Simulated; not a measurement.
# GdCuSi: which magnetic order is lowest

A self-consistent run ends on one state, which hangs on the start. Several orders of GdCuSi are therefore started and their energies compared.

Program: an electronic-structure code. Level of theory: LDA with U = 3.6 eV on Gd f; plane-wave spin-polarised DFT, collinear, default PAW files, self-consistent single point. Results are calculated unless marked as measured.

### Step 1. The structure

It takes space group P-6m2 (No. 187, hexagonal). The conventional cell has a = 4.085 Å, b = 4.085 Å, c = 4.033 Å, α = 90.00°, β = 90.00°, γ = 120.00°. Nearest to Gd lie 6 Cu at 3.10 Å and 6 Si at 3.10 Å. Si has 3 Cu at 2.36 Å and 6 Gd at 3.10 Å nearest. Nearest to Cu lie 3 Si at 2.36 Å and 6 Gd at 3.10 Å. Farther neighbours are not listed.

As a file:

```cif
data_structure
_symmetry_space_group_name_H-M 'P 1'
_symmetry_Int_Tables_number 1
_cell_length_a 4.0846
_cell_length_b 4.0846
_cell_length_c 4.0333
_cell_angle_alpha 90.000
_cell_angle_beta 90.000
_cell_angle_gamma 120.000
_cell_volume 58.28
loop_
_atom_site_label
_atom_site_type_symbol
_atom_site_fract_x
_atom_site_fract_y
_atom_site_fract_z
_atom_site_occupancy
Gd1 Gd 0.66667 0.33333 0.00000 1
Si2 Si 0.33333 0.66667 0.50000 1
Cu3 Cu 0.00000 0.00000 0.50000 1
```

### Step 2. Order 1, typed as ferro +

The density is converged from the given moments; the state reached depends on that start.

All moments start parallel, the simplest order.

File input.yaml:

```yaml
crystal:
  lattice:
    - [4.0846135768, 0.0, 0.0]
    - [-2.0423067884, 3.5373791222, 0.0]
    - [0.0, 0.0, 4.033322]
  atoms:
    - { symbol: Gd, position: [0.66666667, 0.33333333, 0.0], spin: 7.0 }
    - { symbol: Si, position: [0.33333333, 0.66666667, 0.5] }
    - { symbol: Cu, position: [0.0, 0.0, 0.5] }
magnetization:
  spin_polarized: true
kpoints:
  mp_grid: { grid: [12, 12, 12] }
hamiltonian:
  xc: lda
  hubbard: { sites: [{ species: Gd, l: f, u_eff: 3.6 }] }
scf:
  occupations: { method: fermi_dirac, width: 0.15 }
  lower_state_search: "off"
checkpoint:
  write: ground.run
  compress: false
  write_wavefunctions: false
  write_every: 100000
```

Command:

```bash
> dft run input.yaml --threads 2 --pin off --max-ram 5120MiB --backend cpu --events-out ev --progress --plain --runs-dir out
```

Numbers of over 12 decimals in the logs are rounded to 6 here.

Log:

```text
Gd: projections on atomic orbitals take those of the free atom [Kr 4d10] 4f7 5s2 5p6 5d1 6s2, of charge +0.00 (hamiltonian.pseudopotentials.projection_atoms); the dataset's partial waves leave at most 2.5e-4 of an orbital's norm unspanned inside its sphere
Si: projections on atomic orbitals take those of the free atom [Ne] 3s2 3p2, of charge +0.00 (hamiltonian.pseudopotentials.projection_atoms); the dataset's partial waves leave at most 6.1e-8 of an orbital's norm unspanned inside its sphere
Cu: projections on atomic orbitals take those of the free atom [Ne] 3s2 3p6 3d10 4s1, of charge +0.00 (hamiltonian.pseudopotentials.projection_atoms); the dataset's partial waves leave at most 2.0e-6 of an orbital's norm unspanned inside its sphere
band count auto-derived: 30, from the close of a first SCF at 29 (N_el = 41.0; filled up to band 21; 29 by the electrons, moments and atoms)
Engine: dft, aarch64-unknown-linux-gnu
Pseudopotentials: kind: paw
Pseudopotential: Gd, paw, valence charge 18, recommended cutoff 420 eV (normal), Gd.paw
Pseudopotential: Si, paw, valence charge 4, recommended cutoff 420 eV (normal), Si.paw
Pseudopotential: Cu, paw, valence charge 19, recommended cutoff 420 eV (normal), Cu.paw
Functional definition: SPW92
  exchange = slater_x
  correlation = pw_c
Crystal: 3 atoms, lattice volume = 58.277 Å³
Basis set: ecut = 420 eV, 1165 PW (Γ)
Bands: 29, of which v1, the nominal top of the filled ones, is band 21 counted from 1 (20 counted from 0)
Symmetry: 12 space group operations
Space group: P-6m2 (ITA 187), of the structure as read, at distance tolerance 3.9e-5 Å
Magnetic group: BNS 187.209 (UNI 1439), of the structure as read, at distance tolerance 3.9e-5 Å
k-points: 133 of 1728 (time reversal used)
Non-local potential: Gd, projectors of the file, l = 0: 3, l = 1: 2, l = 2: 2, l = 3: 3
Non-local potential: Si, projectors of the file, l = 0: 2, l = 1: 2, l = 2: 2
Non-local potential: Cu, projectors of the file, l = 0: 3, l = 1: 2, l = 2: 3, l = 3: 1
PAW form: soft (Blöchl's): semilocal exchange-correlation on the pseudo side does not see the compensation charge
PAW frozen core: Gd, regenerated for the run's functional, and the local potential with it (the file was generated under x = pbe(κ = 0.804, μ = 0.219515), c = pbe(β = 0.066725))
PAW frozen core: Si, regenerated for the run's functional, and the local potential with it (the file was generated under x = pbe(κ = 0.804, μ = 0.219515), c = pbe(β = 0.066725))
PAW frozen core: Cu, regenerated for the run's functional, and the local potential with it (the file was generated under x = pbe(κ = 0.804, μ = 0.219515), c = pbe(β = 0.066725))
PAW one-centre angular grid: Gd, 590 points (default); XC on 64 Gauss nodes
PAW one-centre angular grid: Si, 110 points (default); XC on 64 Gauss nodes
PAW one-centre angular grid: Cu, 590 points (default); XC on 64 Gauss nodes
Initial density: superposition of atomic densities (chi_scale 0.1, normalization cell, long waves kept (reshape's long-wave potential 0.00 eV rms))
Starting moments: Σ|m| = 7 μB on 1 of 3 sites
Initial wavefunctions: pseudopotential atomic-orbital guess
Functional: x = slater, c = lda
SCF iter   1: F=—  HF=-16303.172764 eV  |F-HF|=—  |Δ(HF+E_count)|=         —  Δρ=4.47e-1 (↑4.47e-1 ↓4.34e-1)  dr2=3.85e2  dr2_m=5.20e0  M=5.791 μB ∫|m|=5.819 μB  β_m=0.30  ethr=3.10e-3  ⟨swp⟩=5.1  Hψ=30947  notcnv=0
preconditioner: auto → Kerker (q_TF=auto, 2.573 Å⁻¹)  [metal: Δε(μ)=0.002 eV  Ē_g=9.361 eV  σ=0.150 eV  W_gap=0.00  n_scr=20 (ndim 8)  ℏωp=27.1 eV  f_vac=0.000  D(μ)=11.75/eV (n_scr^D=210)]
spin=Collinear: Kerker preconditioning applied to the charge; magnetization (m = ρ↑ − ρ↓) channel mixes plain (no charge-response kernel on spin).
SCF iter   2: F=—  HF=-16320.692790 eV  |F-HF|=—  |Δ(HF+E_count)|=    1.75e1  Δρ=2.98e-1 (↑2.55e-1 ↓2.98e-1)  dr2=1.38e2  dr2_m=1.59e0  M=5.203 μB ∫|m|=5.243 μB  β_m=0.30  ethr=3.10e-3  ⟨swp⟩=5.0  Hψ=25144  notcnv=0  defer=6
SCF iter   3: F=—  HF=-16294.465128 eV  |F-HF|=—  |Δ(HF+E_count)|=    2.62e1  Δρ=2.05e-1 (↑1.93e-1 ↓2.05e-1)  dr2=1.36e1  dr2_m=1.58e1  M=7.348 μB ∫|m|=7.380 μB  β_m=1.00  ethr=3.10e-3  ⟨swp⟩=4.5  Hψ=24611  notcnv=0  defer=366
SCF iter   4: F=—  HF=-16289.894374 eV  |F-HF|=—  |Δ(HF+E_count)|=    4.57e0  Δρ=5.40e-2 (↑5.02e-2 ↓5.40e-2)  dr2=4.46e0  dr2_m=2.55e-2  M=7.313 μB ∫|m|=7.371 μB  β_m=1.00  ethr=3.10e-3  ⟨swp⟩=3.9  Hψ=19391  notcnv=0
SCF iter   5: F=—  HF=-16291.266126 eV  |F-HF|=—  |Δ(HF+E_count)|=    1.37e0  Δρ=1.84e-2 (↑1.84e-2 ↓1.69e-2)  dr2=9.00e-1  dr2_m=7.00e-4  M=7.303 μB ∫|m|=7.360 μB  β_m=0.30  ethr=3.10e-3  ⟨swp⟩=3.4  Hψ=17261  notcnv=0
Mixer restart at iter 5: flushing history
spin-set hold released at iteration 5 (site moments contracting): the magnetisation degrees of freedom join the quasi-Newton model from the next iteration; the mixer history was flushed
SCF iter   6: F=—  HF=-16292.165077 eV  |F-HF|=—  |Δ(HF+E_count)|=   8.99e-1  Δρ=1.20e-2 (↑1.15e-2 ↓1.20e-2)  dr2=4.43e-1  dr2_m=2.39e-4  M=7.310 μB ∫|m|=7.362 μB  β_m=0.65  ethr=2.19e-3  ⟨swp⟩=2.5  Hψ=15114  notcnv=0
SCF iter   7: F=—  HF=-16293.114235 eV  |F-HF|=—  |Δ(HF+E_count)|=   9.49e-1  Δρ=9.88e-3 (↑9.88e-3 ↓2.68e-3)  dr2=1.02e-1  dr2_m=8.87e-3  M=7.314 μB ∫|m|=7.358 μB  β_m=0.54  ethr=1.08e-3  ⟨swp⟩=2.8  Hψ=16938  notcnv=0
SCF iter   8: F=—  HF=-16293.045482 eV  |F-HF|=—  |Δ(HF+E_count)|=   6.88e-2  Δρ=2.03e-3 (↑2.03e-3 ↓1.83e-3)  dr2=1.18e-2  dr2_m=5.15e-4  M=7.325 μB ∫|m|=7.368 μB  β_m=0.74  ethr=2.48e-4  ⟨swp⟩=2.6  Hψ=15545  notcnv=0
SCF iter   9: F=—  HF=-16293.043957 eV  |F-HF|=—  |Δ(HF+E_count)|=   1.52e-3  Δρ=1.22e-3 (↑1.22e-3 ↓1.21e-3)  dr2=3.57e-3  dr2_m=2.01e-5  M=7.332 μB ∫|m|=7.375 μB  β_m=0.70  ethr=2.87e-5  ⟨swp⟩=2.0  Hψ=14145  notcnv=0
SCF iter  10: F=—  HF=-16293.044635 eV  |F-HF|=—  |Δ(HF+E_count)|=   6.78e-4  Δρ=2.62e-3 (↑2.53e-3 ↓2.62e-3)  dr2=9.08e-3  dr2_m=7.33e-6  M=7.333 μB ∫|m|=7.376 μB  β_m=0.60  ethr=8.70e-6  ⟨swp⟩=2.0  Hψ=13273  notcnv=0
SCF iter  11: F=—  HF=-16293.043368 eV  |F-HF|=—  |Δ(HF+E_count)|=   1.27e-3  Δρ=3.82e-4 (↑3.44e-4 ↓3.82e-4)  dr2=2.24e-4  dr2_m=7.82e-7  M=7.335 μB ∫|m|=7.378 μB  β_m=0.80  ethr=8.70e-6  ⟨swp⟩=2.0  Hψ=10865  notcnv=0
SCF iter  12: F=—  HF=-16293.043334 eV  |F-HF|=—  |Δ(HF+E_count)|=   3.44e-5  Δρ=1.95e-4 (↑1.95e-4 ↓1.91e-4)  dr2=5.59e-5  dr2_m=1.05e-7  M=7.336 μB ∫|m|=7.379 μB  β_m=0.90  ethr=5.46e-7  ⟨swp⟩=2.1  Hψ=9655  notcnv=0
SCF iter  13: F=—  HF=-16293.043333 eV  |F-HF|=—  |Δ(HF+E_count)|=   5.38e-7  Δρ=3.53e-5 (↑2.83e-5 ↓3.53e-5)  dr2=1.63e-6  dr2_m=1.55e-8  M=7.337 μB ∫|m|=7.379 μB  β_m=0.87  ethr=1.36e-7  ⟨swp⟩=1.7  Hψ=8803  notcnv=0
SCF iter  14: F=-16293.043333 eV  HF=-16293.043333 eV  |F-HF|=3.44e-8  |Δ(HF+E_count)|=   2.96e-7  Δρ=5.15e-6 (↑4.47e-6 ↓5.15e-6)  dr2=7.57e-8  dr2_m=1.72e-9  M=7.337 μB ∫|m|=7.379 μB  ethr=2.44e-10  ⟨swp⟩=3.2  Hψ=28534  notcnv=0
SCF 1, on 29 bands, converged in 14 iterations: F = -16293.043333 eV; the run's SCF on all bands comes behind
  greatest PAW one-centre occupation: 1.000 electrons in one spin orbital (limit 2), on the Cu atom at site 2 (counted from 0), in its partial waves of l = 0
The result of the SCF on 29 bands, without forces or a stress, told ahead of the SCF on all bands, whose result is the run's:
SCF converged after 14 iterations
Magnetization: 7.3367 μB (24.1683 up, 16.8317 down)
Absolute magnetization: 7.3818 μB (∫|ρ↑−ρ↓|, with the PAW one-centre terms)
Spin contamination: 0.0588 ħ² per cell (⟨S²⟩ above its minimum at these occupations)
Per-site moments (μB) at R_I (Å): [(7.109344, 1.279965), (-0.016206, 0.972779), (0.0096381, 0.972779)]
Free energy (F): -16293.043333 eV
Harris-Foulkes:  -16293.043333 eV  (|F-HF|=3.44e-8)
Internal energy: -16292.901105 eV  (E = F + TS)
E sigma→0 (E₀):  -16292.972219 eV
Entropy (-TS):   -0.142227 eV (-47.409 meV/atom)
Fermi energy:    12.248443 eV
--- Per-component energies (eV) ---
  E_band       = -463.822655
  E_kinetic    = 745.743047
  E_local      = -7345.977496  (includes V_loc(G=0)·N_el)
  E_nonlocal   = 707.990135
  E_hartree    = 3206.385149
  E_xc         = -377.143795
  E_vxc        = -417.629899  (∫ρ·V_xc dr)
  E_hubbard    = 0.075353  (on-site DFT+U / exact-exchange correction)
  E_vhub       = -12.509103  (the Hubbard potential's part of the band-sum identity)
  E_paw        = -8319.453795  (= ΣΔE_a)
  E_vpaw       = -554.211277  (= ΣTr[D̂ρ^β])
  E_aug_tail   = 0.000238  (compensation charges beyond the density's cutoff)
  E_ewald      = -4912.332964
  E_core_change = 1.813024  (= ΣΔE_core)
  E_smearing   = -0.142227  (= −TS)
  E_closure    = 0.000000  (closes the sum)
  Σ components = -16293.043333   (vs F -16293.043333, Δ=0.00e0)
--- Band table (eV; the first three rows and the last of 266) ---
  k-point 0 ↑: bands = [... 17 lower, 8.2962, 8.5888, 9.0673, 9.0673, 11.9628, 11.9628, 12.2425, 12.5194, ... 4 higher]
  k-point 1 ↑: bands = [... 17 lower, 8.2867, 8.5887, 9.0605, 9.0605, 11.6631, 12.0254, 12.0254, 12.9551, ... 4 higher]
  k-point 2 ↑: bands = [... 17 lower, 8.2625, 8.5753, 9.0389, 9.0389, 10.8726, 12.2119, 12.2119, 13.4721, ... 4 higher]
  k-point 132 ↓: bands = [... 17 lower, 12.4998, 14.2647, 14.3007, 14.3430, 14.3773, 14.3938, 14.3965, 14.4100, ... 4 higher]
Bands: 30, of which v1, the nominal top of the filled ones, is band 21 counted from 1 (20 counted from 0)
Initial density: handed on by an earlier stage of this run
Starting moments: Σ|m| = 7 μB on 1 of 3 sites; this step starts from the density that it was given
iter 1 solved again at ethr=1.31e-7 eV; its pass at ethr=3.10e-3 eV (dr2=5.36e-5 eV) is discarded
SCF iter   1: F=—  HF=-16293.043333 eV  |F-HF|=—  |Δ(HF+E_count)|=         —  Δρ=5.31e-6 (↑4.39e-6 ↓5.31e-6)  dr2=7.54e-8  dr2_m=1.72e-9  M=7.337 μB ∫|m|=7.379 μB  β_m=0.30  ethr=1.31e-7  ⟨swp⟩=3.0  Hψ=53324  notcnv=0
preconditioner: auto → Kerker (q_TF=auto, 2.573 Å⁻¹)  [metal: Δε(μ)=0.006 eV  Ē_g=10.753 eV  σ=0.150 eV  W_gap=0.01  n_scr=20 (ndim 8)  ℏωp=27.1 eV  f_vac=0.000  D(μ)=1.93/eV (n_scr^D=20)]
spin=Collinear: Kerker preconditioning applied to the charge; magnetization (m = ρ↑ − ρ↓) channel mixes plain (no charge-response kernel on spin).
SCF iter   2: F=-16293.043333 eV  HF=-16293.043333 eV  |F-HF|=2.31e-8  |Δ(HF+E_count)|=   4.60e-9  Δρ=4.69e-6 (↑4.69e-6 ↓4.04e-6)  dr2=5.99e-8  dr2_m=1.08e-9  M=7.337 μB ∫|m|=7.379 μB  ethr=1.84e-10  ⟨swp⟩=5.8  Hψ=28154  notcnv=0
SCF 2 converged in 2 iterations: F = -16293.043333 eV  dr2 = 5.99e-8
SCF converged after 16 iterations (14 of them on 29 bands)
Magnetization: 7.3367 μB (24.1683 up, 16.8317 down)
Absolute magnetization: 7.3819 μB (∫|ρ↑−ρ↓|, with the PAW one-centre terms)
Spin contamination: 0.0588 ħ² per cell (⟨S²⟩ above its minimum at these occupations)
Per-site moments (μB) at R_I (Å): [(7.109346, 1.279965), (-0.016205, 0.972779), (0.00963706, 0.972779)]
Free energy (F): -16293.043333 eV
Harris-Foulkes:  -16293.043333 eV  (|F-HF|=2.31e-8)
Internal energy: -16292.901105 eV  (E = F + TS)
E sigma→0 (E₀):  -16292.972219 eV
Entropy (-TS):   -0.142228 eV (-47.409 meV/atom)
Fermi energy:    12.248453 eV
--- Per-component energies (eV) ---
  E_band       = -463.820053
  E_kinetic    = 745.743155
  E_local      = -7345.967830  (includes V_loc(G=0)·N_el)
  E_nonlocal   = 707.989500
  E_hartree    = 3206.376889
  E_xc         = -377.143993
  E_vxc        = -417.630168  (∫ρ·V_xc dr)
  E_hubbard    = 0.075348  (on-site DFT+U / exact-exchange correction)
  E_vhub       = -12.509106  (the Hubbard potential's part of the band-sum identity)
  E_paw        = -8319.454473  (= ΣΔE_a)
  E_vpaw       = -554.209579  (= ΣTr[D̂ρ^β])
  E_aug_tail   = 0.000238  (compensation charges beyond the density's cutoff)
  E_ewald      = -4912.332964
  E_core_change = 1.813024  (= ΣΔE_core)
  E_smearing   = -0.142228  (= −TS)
  E_closure    = 0.000000  (closes the sum)
  Σ components = -16293.043333   (vs F -16293.043333, Δ=0.00e0)
--- Band table (eV; the first three rows and the last of 266) ---
  k-point 0 ↑: bands = [... 17 lower, 8.2962, 8.5889, 9.0674, 9.0674, 11.9628, 11.9628, 12.2425, 12.5194, ... 5 higher]
  k-point 1 ↑: bands = [... 17 lower, 8.2867, 8.5887, 9.0606, 9.0606, 11.6632, 12.0254, 12.0254, 12.9551, ... 5 higher]
  k-point 2 ↑: bands = [... 17 lower, 8.2626, 8.5754, 9.0390, 9.0390, 10.8726, 12.2119, 12.2119, 13.4721, ... 5 higher]
  k-point 132 ↓: bands = [... 17 lower, 12.4998, 14.2648, 14.3008, 14.3432, 14.3775, 14.3940, 14.3967, 14.4101, ... 5 higher]
Occupation matrices written to <dir>
```

Run time: 55 s. Hardware: 2 threads of Arm Neoverse V2, shared host; peak memory 0.74 GiB.

The column dr2 measures how far the density is from self-consistency, as an energy; F and HF (Harris–Foulkes) agree once it is small.

Site moment by atom:

```csv
atom,site moment (μB)
Gd1,7.11
Si2,-0.02
Cu3,0.01
```

The run ends ferromagnetic, with moments up to 7.11 μB.

### Step 3. Order 2, typed as antiferro q=(0,1/2,0) +−

Wavevectors q are in fractions of the reciprocal vectors of the first cell as typed.

Opposed moments come next; the k mesh has the same density, so that energies compare.

The cell is doubled to 6 atoms to hold this order.

input.yaml, the sections that differ from step 2:

```yaml
crystal:
  lattice:
    - [4.0846135768, 0.0, 0.0]
    - [-4.0846135768, 7.0747582444, 0.0]
    - [0.0, 0.0, 4.033322]
  atoms:
    - { symbol: Gd, position: [0.66666667, 0.166666665, 0.0], spin: 7.0 }
    - { symbol: Gd, position: [0.66666667, 0.666666665, 0.0], spin: -7.0 }
    - { symbol: Si, position: [0.33333333, 0.333333335, 0.5] }
    - { symbol: Si, position: [0.33333333, 0.833333335, 0.5] }
    - { symbol: Cu, position: [0.0, 0.0, 0.5] }
    - { symbol: Cu, position: [0.0, 0.5, 0.5] }
kpoints:
  mp_grid: { grid: [12, 6, 12] }
output:
  write_density: true
  write_potential: true
  elf: true
  volumetric_format: npy
# magnetization, hamiltonian, scf, checkpoint: as in step 2
```

Log:

```text
[...]
Crystal: 6 atoms, lattice volume = 116.554 Å³
Basis set: ecut = 420 eV, 2299 PW (Γ)
Bands: 58, of which v1, the nominal top of the filled ones, is band 41 counted from 1 (40 counted from 0)
Symmetry: 4 space group operations
[...]
k-points: 175 of 864 (time reversal used)
[...]
Starting moments: Σ|m| = 14 μB on 2 of 6 sites
Starting magnetic order: antiferromagnet; a translation exchanges its spin sublattices: spin-degenerate at every k-point
[...]
SCF iter   1: F=—  HF=-32606.524084 eV  |F-HF|=—  |Δ(HF+E_count)|=         —  Δρ=4.42e-1 (↑4.42e-1 ↓4.42e-1)  dr2=7.76e2  dr2_m=1.00e1  M=0.000 μB ∫|m|=11.381 μB  β_m=0.30  ethr=3.10e-3  ⟨swp⟩=6.0  Hψ=38301  notcnv=0
[...]
SCF iter  15: F=-32586.065901 eV  HF=-32586.065901 eV  |F-HF|=5.33e-9  |Δ(HF+E_count)|=   5.80e-9  Δρ=1.19e-6 (↑1.19e-6 ↓1.19e-6)  dr2=8.79e-9  dr2_m=1.38e-10  M=0.000 μB ∫|m|=14.523 μB  ethr=8.75e-11  ⟨swp⟩=2.7  Hψ=19758  notcnv=0
SCF 1, on 58 bands, converged in 15 iterations: F = -32586.065901 eV; the run's SCF on all bands comes behind
[...]
SCF converged after 15 iterations
Magnetization: 0.0000 μB (41.0000 up, 41.0000 down)
Absolute magnetization: 14.5344 μB (∫|ρ↑−ρ↓|, with the PAW one-centre terms)
[...]
Per-site moments (μB) at R_I (Å): [(7.079629, 1.279965), (-7.079629, 1.279965), (-0.00578323, 0.972779), (0.00578323, 0.972779), (0.00790316, 0.972779), (-0.00790316, 0.972779)]
Free energy (F): -32586.065901 eV
[...]
Internal energy: -32585.769445 eV  (E = F + TS)
E sigma→0 (E₀):  -32585.917673 eV
Entropy (-TS):   -0.296456 eV (-49.409 meV/atom)
Fermi energy:    12.247663 eV
[...]
--- Band table (eV; the first three rows and the last of 350) ---
  k-point 0 ↑: bands = [... 37 lower, 11.9180, 12.0427, 12.1271, 12.2559, 12.4924, 12.5507, 14.1187, 14.2441, ... 13 higher]
  k-point 1 ↑: bands = [... 37 lower, 11.7438, 11.8254, 12.1437, 12.1856, 12.4003, 13.0580, 14.1357, 14.2239, ... 13 higher]
  k-point 2 ↑: bands = [... 37 lower, 11.4237, 11.6583, 12.3042, 12.3604, 12.5375, 13.5462, 14.1341, 14.1891, ... 13 higher]
  k-point 174 ↓: bands = [... 37 lower, 10.6480, 10.7324, 10.7878, 10.8381, 11.9063, 12.1331, 14.2934, 14.2971, ... 13 higher]
Bands: 59, of which v1, the nominal top of the filled ones, is band 41 counted from 1 (40 counted from 0)
[...]
SCF iter   1: F=—  HF=-32586.065905 eV  |F-HF|=—  |Δ(HF+E_count)|=         —  Δρ=1.19e-6 (↑1.19e-6 ↓1.19e-6)  dr2=8.91e-9  dr2_m=1.58e-10  M=0.000 μB ∫|m|=14.523 μB  β_m=0.30  ethr=2.28e-7  ⟨swp⟩=3.1  Hψ=64561  notcnv=0
eigensolver tolerance schedule: the retry pair's looser diagonalisation over-reported the residual by 20982.58 of it (diagonalisation noise at an unbounded share of the residual, at the tolerance the schedule requests for it); recorded, not acted on — ethr = c·dr2/N_el stays at c = 1.0e-1
[...]
SCF iter   2: F=—  HF=-32586.065901 eV  |F-HF|=—  |Δ(HF+E_count)|=   4.07e-6  Δρ=1.02e-6 (↑1.02e-6 ↓1.02e-6)  dr2=6.94e-9  dr2_m=6.36e-11  M=0.000 μB ∫|m|=14.523 μB  β_m=0.65  ethr=1.09e-11  ⟨swp⟩=8.0  Hψ=43147  notcnv=0
SCF iter   3: F=-32586.065901 eV  HF=-32586.065901 eV  |F-HF|=2.17e-9  |Δ(HF+E_count)|=   1.45e-9  Δρ=6.97e-7 (↑6.97e-7 ↓6.97e-7)  dr2=2.26e-9  dr2_m=8.65e-12  M=0.000 μB ∫|m|=14.523 μB  ethr=8.47e-12  ⟨swp⟩=1.0  Hψ=25516  notcnv=0
SCF 2 converged in 3 iterations: F = -32586.065901 eV  dr2 = 2.26e-9
SCF converged after 18 iterations (15 of them on 58 bands)
Magnetization: 0.0000 μB (41.0000 up, 41.0000 down)
Absolute magnetization: 14.5344 μB (∫|ρ↑−ρ↓|, with the PAW one-centre terms)
[...]
Per-site moments (μB) at R_I (Å): [(7.079630, 1.279965), (-7.079630, 1.279965), (-0.00578328, 0.972779), (0.00578328, 0.972779), (0.00790308, 0.972779), (-0.00790308, 0.972779)]
Free energy (F): -32586.065901 eV
[...]
Internal energy: -32585.769444 eV  (E = F + TS)
E sigma→0 (E₀):  -32585.917673 eV
Entropy (-TS):   -0.296457 eV (-49.409 meV/atom)
Fermi energy:    12.247656 eV
[...]
--- Band table (eV; the first three rows and the last of 350) ---
  k-point 0 ↑: bands = [... 37 lower, 11.9180, 12.0427, 12.1271, 12.2559, 12.4924, 12.5507, 14.1186, 14.2440, ... 14 higher]
  k-point 1 ↑: bands = [... 37 lower, 11.7438, 11.8254, 12.1437, 12.1856, 12.4003, 13.0580, 14.1357, 14.2239, ... 14 higher]
  k-point 2 ↑: bands = [... 37 lower, 11.4237, 11.6583, 12.3042, 12.3604, 12.5375, 13.5462, 14.1340, 14.1891, ... 14 higher]
  k-point 174 ↓: bands = [... 37 lower, 10.6480, 10.7324, 10.7878, 10.8381, 11.9063, 12.1331, 14.2934, 14.2971, ... 14 higher]
Occupation matrices written to <dir>
```

Wall time 3 min (2 threads); peak memory 1.7 GiB; 5.9 min of CPU time.

Site moment by atom:

```csv
atom,site moment (μB)
Gd1,7.08
Gd2,-7.08
Si3,-0.01
Si4,0.01
Cu5,0.01
Cu6,-0.01
```

The run ends antiferromagnetic, with moments up to 7.08 μB, 3.46 meV an atom above the first run in free energy.

(Part 1 of 2 ends here.)

[Logs and program files are shortened in this print: banners, set-up blocks, solver, clock and traceback lines can be left out without a mark of their own.]

[Logs are printed without paths, hosts, clocks, repeated set-up lines and the standing remarks that a program may print on its own settings, such as how far it seeks lower states.]

[Hosts, paths, dates, database ids (printed as entryN), source tags and the programs' standing remarks are cut or masked in the printed files.]

[Where a cell is said to come from a database of computed structures, the database is the Materials Project.]
